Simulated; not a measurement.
# Y_Zn in ZnO (P6_3mc), charge +1, part 2 of 2

One charge state (+1) of a substitutional impurity in ZnO (P6_3mc), run in a cell of 72 host atoms with 1 Zn taken out and 1 Y put in.

Plane-wave PAW DFT, r2SCAN; relaxation and single points of a defect supercell at fixed charge in a uniform background.

So far: Set-up; Geometry, r2SCAN.

## 3. Levels and charges at this geometry

Level of this step: plane-wave PAW DFT, r2SCAN; single point of a charged defect supercell on the structure relaxed with r2SCAN; PAW set soft_1.

Defect states can disperse in a cell of this size, so the energy is taken again at a 2×2×2 shifted mesh, on the relaxed structure. This run also reports how far each state near the gap is spread.

The sampling is now a 2×2×2 shifted mesh.

qp1.point/input.yaml

```yaml
crystal:
  checkpoint: "../qp1.relax.run"
  host: checkpoint
total_charge: 1
basis:
  ecutwfc: 500
  xc_grid: 2
hamiltonian:
  xc: r2scan
  pseudopotentials: { kind: paw, paw: { folder: soft_1 } }
kpoints:
  mp_grid: { grid: [2, 2, 2], shift: [0.5, 0.5, 0.5] }
scf:
  occupations: { method: fermi_dirac, width: 0.01 }
  max_iter: 60
output:
  forces: true
  eigenvalues: true
  charged_corrections:
    epsilon: [5.3, 5.3, 5.34]
    static_epsilon: [10.07, 10.07, 10.93]
    defect_position: [0.444444, 0.555556, 0.500209]
  eigenstates: { localisation: true }
  populations: true
  band_densities: [{ bands: [v1, v1] }, { bands: [c1, c1] }]
  write_density: true
  write_potential: true
  volumetric_format: npy
checkpoint:
  read: "../qp1.relax.run"
  write: "../qp1.point.run"
  compress: false
  write_wavefunctions: false
  write_every: 100000
```

Command:

```console
> dft run input.yaml --threads 4 --pin off --max-ram 15073MiB --backend cpu --events-out ev --progress --plain --runs-dir out
```

Numbers of over 12 decimals in the logs are rounded to 6 here.

The log of the run:

```text
[...]
crystal.checkpoint: the structure is that of <dir>, a `relax` run, at its step 6: its result, under r2scan at a charge of 1 e; 72 atoms read, 0 with a starting moment; crystal.structure_sha256 for this input is
[...]
Crystal: 72 atoms, lattice volume = 850.248 Å³
Basis set: ecut = 500 eV, 21561 PW (Γ), exchange–correlation on 144×144×160 points (8 copies of the dense FFT grid, shifted against one another)
Bands: 395, of which v1, the nominal top of the filled ones, is band 323 counted from 1 (322 counted from 0)
Symmetry: 1 space group operations
[...]
k-points: 4 of 8 (time reversal used)
[...]
Stability of the state it starts from, as read at its close in the unpolarized treatment: not read negative (Ritz values of 1 − χ₀K, real part plus size of imaginary part, from 1.0 to 1.1, by its mixing steps under no symmetry)
[...]
SCF iter   7: F=-140764.275892 eV  HF=-140764.275892 eV  |F-HF|=1.84e-8  |Δ(HF+E_count)|=  7.86e-10  Δρ=2.75e-6  dr2=5.44e-8  dr2_τ=4.25e-9  ethr=1.55e-11  ⟨swp⟩=8.0  Hψ=9502  notcnv=0
SCF 1 converged in 7 iterations: F = -140764.275892 eV  dr2 = 5.44e-8
[...]
SCF converged after 7 iterations
Free energy (F): -140764.275892 eV
[...]
Internal energy: -140764.275892 eV  (E = F + TS)
E sigma→0 (E₀):  -140764.275892 eV
Fermi energy:    8.137400 eV
[...]
--- Forces (eV/Å), atoms counted from 1 ---
  atom   1  Zn    -0.01123424     0.00402297     0.00163176
  atom   2  Zn     0.00894602    -0.00689552     0.01432756
  [... 8 atoms left out ...]
  atom  11  O      0.02274751    -0.01270612     0.01732961
  [... 1 atom left out ...]
  atom  13  Zn    -0.01299170     0.00388121     0.01930495
  [... 21 atoms left out ...]
  atom  35  O     -0.00981041    -0.00004165     0.00589131
  atom  36  O     -0.00350666     0.00071841     0.01721703
  atom  37  Zn    -0.00409374     0.00297037     0.01363402
  atom  38  Y     -0.01634757     0.01620655    -0.02577453
  [... 1 atom left out ...]
  atom  40  O      0.00446049    -0.00208532    -0.00916599
  [... 2 atoms left out ...]
  atom  43  O      0.02019847    -0.01587958     0.02265702
  [... 1 atom left out ...]
  atom  45  Zn    -0.01019976     0.00962431     0.01506025
  [... 24 atoms left out ...]
  atom  70  Zn     0.00251902    -0.01633379    -0.00340653
  [... 2 atoms left out ...]
  max |Σ_I F_I| component: 3.66e-2 eV/Å
[...]
F Makov-Payne    = n/a  (the rows are of the electrons' constant alone; dft place-levels tells what screens the charge)
[...]
--- Band table (eV) ---
[...]
[... further k-points left out ...]
--- Löwdin populations: 72 sites ---
  site symbol       q [e]
     0     Zn     10.5107
     1     Zn     10.5136
  [... 8 atoms left out ...]
    10      O      7.1101
  [... 1 atom left out ...]
    12     Zn     10.5089
  [... 21 atoms left out ...]
    34      O      7.1100
    35      O      7.2812
    36     Zn     10.5091
    37      Y     10.0092
  [... 1 atom left out ...]
    39      O      7.1191
  [... 2 atoms left out ...]
    42      O      7.1103
  [... 1 atom left out ...]
    44     Zn     10.5090
  [... 24 atoms left out ...]
    69     Zn     10.5055
  [... 2 atoms left out ...]
  spilling = 0.008937 (of n_electrons = 646.000000)
--- Band densities, each state counted as filled ---
  window                                       electrons  max residual (eV)  cut levels
  bands: [v1, v1]                               2.000000             3.2e-9           0
  bands: [c1, c1]                               2.000000             1.4e-4           0
```

Wall time 3.6 min (4 threads of Arm Neoverse V1, shared host); peak memory 7.5 GiB; 14 min of CPU time.

Reading the cycles: dr2 is the Hartree energy of the density residual (eV), the measure of convergence; HF is the Harris–Foulkes estimate of the energy, which meets the free energy F at convergence.

Under r2SCAN at a 2×2×2 shifted mesh the largest force component on this structure is 0.03 eV/Å.

From eigenstates.tsv, first k-point; energies on the run's zero. The participation number counts the atoms that a state is spread over, of 72; bands count from 0.

| spin | band | energy (eV) | occupation | participation | largest share on | share |
| --- | --- | --- | --- | --- | --- | --- |
| both | 317 | 6.665 | 2.00 | 51.9 | O4 | 0.04 |
| both | 318 | 6.727 | 2.00 | 55.0 | O15 | 0.03 |
| both | 319 | 6.739 | 2.00 | 53.4 | O60 | 0.04 |
| both | 320 | 6.747 | 2.00 | 54.1 | O44 | 0.04 |
| both | 321 | 6.881 | 2.00 | 56.0 | O51 | 0.03 |
| both | 322 | 6.955 | 2.00 | 53.0 | O55 | 0.03 |
| both | 323 | 9.790 | 0.00 | 70.8 | O48 | 0.02 |
| both | 324 | 10.649 | 0.00 | 58.9 | Zn22 | 0.03 |
| both | 325 | 10.682 | 0.00 | 58.9 | Zn13 | 0.03 |
| both | 326 | 10.954 | 0.00 | 69.7 | O64 | 0.02 |
| both | 327 | 11.566 | 0.00 | 57.0 | O3 | 0.03 |

Under r2SCAN at the first k-point of a 2×2×2 shifted mesh, the highest filled state is spread over 53 of 72 atoms, and the lowest empty one, 2.83 eV above it, is spread over 71 of 72 atoms.

Valence electrons by atom (Löwdin), nearest atoms first, with the excess over far atoms of the same element, which can also hold differences between inequivalent host sites (the log counts sites from 0):

| atom | distance from the centre (Å) | electrons | excess |
| --- | --- | --- | --- |
| Y38 | 0.07 | 10.009 | - |
| O40 | 2.09 | 7.119 | -0.192 |
| O43 | 2.14 | 7.110 | -0.201 |
| O11 | 2.14 | 7.110 | -0.201 |
| O35 | 2.15 | 7.110 | -0.201 |
| O36 | 3.10 | 7.281 | -0.030 |
| Zn45 | 3.29 | 10.509 | -0.005 |
| Zn13 | 3.30 | 10.509 | -0.005 |

Smooth density of the highest filled band in the ac plane at fractional y = 0.556, through the centre, with atoms of Zn and O and Y within 0.45 Å of it.

Ten steps, logarithmic in the rise over the least value, from '0' (-0.02 × 1e-2 Å⁻³) to '9' (8.75 × 1e-2 Å⁻³), each cell a mean:
```
137851233115531233137852233
200001233200001233200011344
100000122100000122100001222
000000000000000000000000011
000000000000000000000000000
011111000011110000011111011
135552100134542000135652100
146763100134542000246763100
122232000011111000123221000
000000000000000000000000000
012210000000000000012210000
026631000000000000015741000
025520000000000011013531121
100000110000000011000000122
000000000000000000000000111
000000000000000000000000000
000000000000000000000000011
121121111122232111111121121
256663111257774111246764111
368874100246663101368875201
234342100122121000234232100
000000000000000000010000000
013321000014431000013321000
149962111138962111148973111
```
Columns run along a (9.7 Å), rows up along c (10.4 Å). Atoms in or near the plane, at fractional coordinates: Zn at (0.11, 0.00), O at (0.11, 0.19), Zn at (0.10, 0.50), O at (0.11, 0.69), Zn at (0.44, 0.01), O at (0.44, 0.20), Y at (0.44, 0.49), O at (0.44, 0.70), Zn at (0.78, 0.00), O at (0.78, 0.19), Zn at (0.78, 0.50), O at (0.78, 0.69).

Smooth density of the lowest empty band in the ac plane at fractional y = 0.556, through the centre, with atoms of Zn and O and Y within 0.45 Å of it.

Ten steps, logarithmic in the rise over the least value, from '0' (0.02 × 1e-2 Å⁻³) to '9' (3.35 × 1e-2 Å⁻³), each cell a mean:
```
234433211233333211233433211
234443111234443111234443111
234443222233433222344443211
344444443332233344444444333
432234454310002455432234455
323432454215641354323422455
248972344259973244258972344
259983243247862343269973344
236652344323322343236642344
432223444320012344432223444
443345444312211344443334444
325634433114531233434633333
224423322014430122333432211
234433211101111111234443111
234433222222233222234443212
333333334333333433333333333
432223444422223444432223444
323422454325542454323422454
248862344258973344248863344
159972243258973243259973233
236641343224532343236642233
322223344432234444322223343
442234444443445444443234444
435634323335644322334634333
```
Columns run along a (9.7 Å), rows up along c (10.4 Å). Atoms in or near the plane, at fractional coordinates: Zn at (0.11, 0.00), O at (0.11, 0.19), Zn at (0.10, 0.50), O at (0.11, 0.69), Zn at (0.44, 0.01), O at (0.44, 0.20), Y at (0.44, 0.49), O at (0.44, 0.70), Zn at (0.78, 0.00), O at (0.78, 0.19), Zn at (0.78, 0.50), O at (0.78, 0.69).

Electrostatic potential energy in the ac plane at fractional y = 0.556, through the centre, with atoms of Zn and O and Y within 0.45 Å of it. With pseudopotentials it is smooth inside the atoms' cores, unlike the true potential.

Ten even steps from '0' (-49 eV) to '9' (11 eV), each cell a mean:
```
840027999851027999840016999
975569999986679999985568999
999999999999999999999999999
999999999999999999999999999
999999999999999999999999999
998899888997689988998899888
974359989973248989973359988
973248999973248999963248999
996579999997689999996579999
998899999987788999998889999
852248999852236899973237999
720017999720014899840005899
830027999720014899951016999
975579999863247899986568999
999999999988789999999999999
999999999999999999999999999
999999999999999999999999999
998899988997689988999899988
974359989973248988984358988
962249999973259999973148999
986579999997789999996579999
998889999997789999998889999
963248999952137999963248999
830016999830015999840015999
```
Columns run along a (9.7 Å; values clipped at the 3rd and 97th percentile), rows up along c (10.4 Å). Atoms in or near the plane, at fractional coordinates: Zn at (0.11, 0.00), O at (0.11, 0.19), Zn at (0.10, 0.50), O at (0.11, 0.69), Zn at (0.44, 0.01), O at (0.44, 0.20), Y at (0.44, 0.49), O at (0.44, 0.70), Zn at (0.78, 0.00), O at (0.78, 0.19), Zn at (0.78, 0.50), O at (0.78, 0.69).

## 4. Summary of results

* charge: +1
* total moment: none, the run has no spin polarisation
* energy gained in the first finished relaxation of this state as set up: 2.65 eV, from the randomly displaced start
* largest displacement from the ideal sites: 0.18 Å
* neighbours of Y38: O 2.12, O 2.12, O 2.12, O 2.16, O 3.03, Zn 3.27, Zn 3.27, Zn 3.27, Zn 3.30, Zn 3.30, Zn 3.30, Zn 3.30, Zn 3.31, Zn 3.31 Å
* move of Y38 off its site: 0.07 Å
* highest filled state at the first k-point: spread over 53 of 72 atoms
* lowest empty state at the first k-point: 2.83 eV above it, spread over 71 of 72 atoms

What this shows: At charge +1 the cell relaxes by 2.65 eV from its start (a figure that depends in part on that start) in its first finished relaxation; after the last one (r2SCAN) atoms stand up to 0.18 Å from the ideal sites; at the first k-point the highest filled state is spread over 53 of 72 atoms and the lowest empty one lies 2.83 eV above it. The energy fell by 2.651 eV from the randomly displaced start; against the sites as typed, O35 ends farthest off, by 0.18 Å, once the mean shift is taken out. What this leaves open: r2SCAN makes the gap too small and tends to spread out bound carriers.

[Logs are printed without paths, hosts, clocks, repeated set-up lines and the standing remarks that a program may print on its own settings, such as how far it seeks lower states.]

[Hosts, paths, dates, database ids (printed as entryN), source tags and the programs' standing remarks are cut or masked in the printed files.]

[A defect's name tells the site on which it was built; relaxed atoms can leave that site.]

[For some hosts the program warned that the k-mesh of the response run may be too coarse for force constants and the static dielectric constant; such warnings are not shown here.]
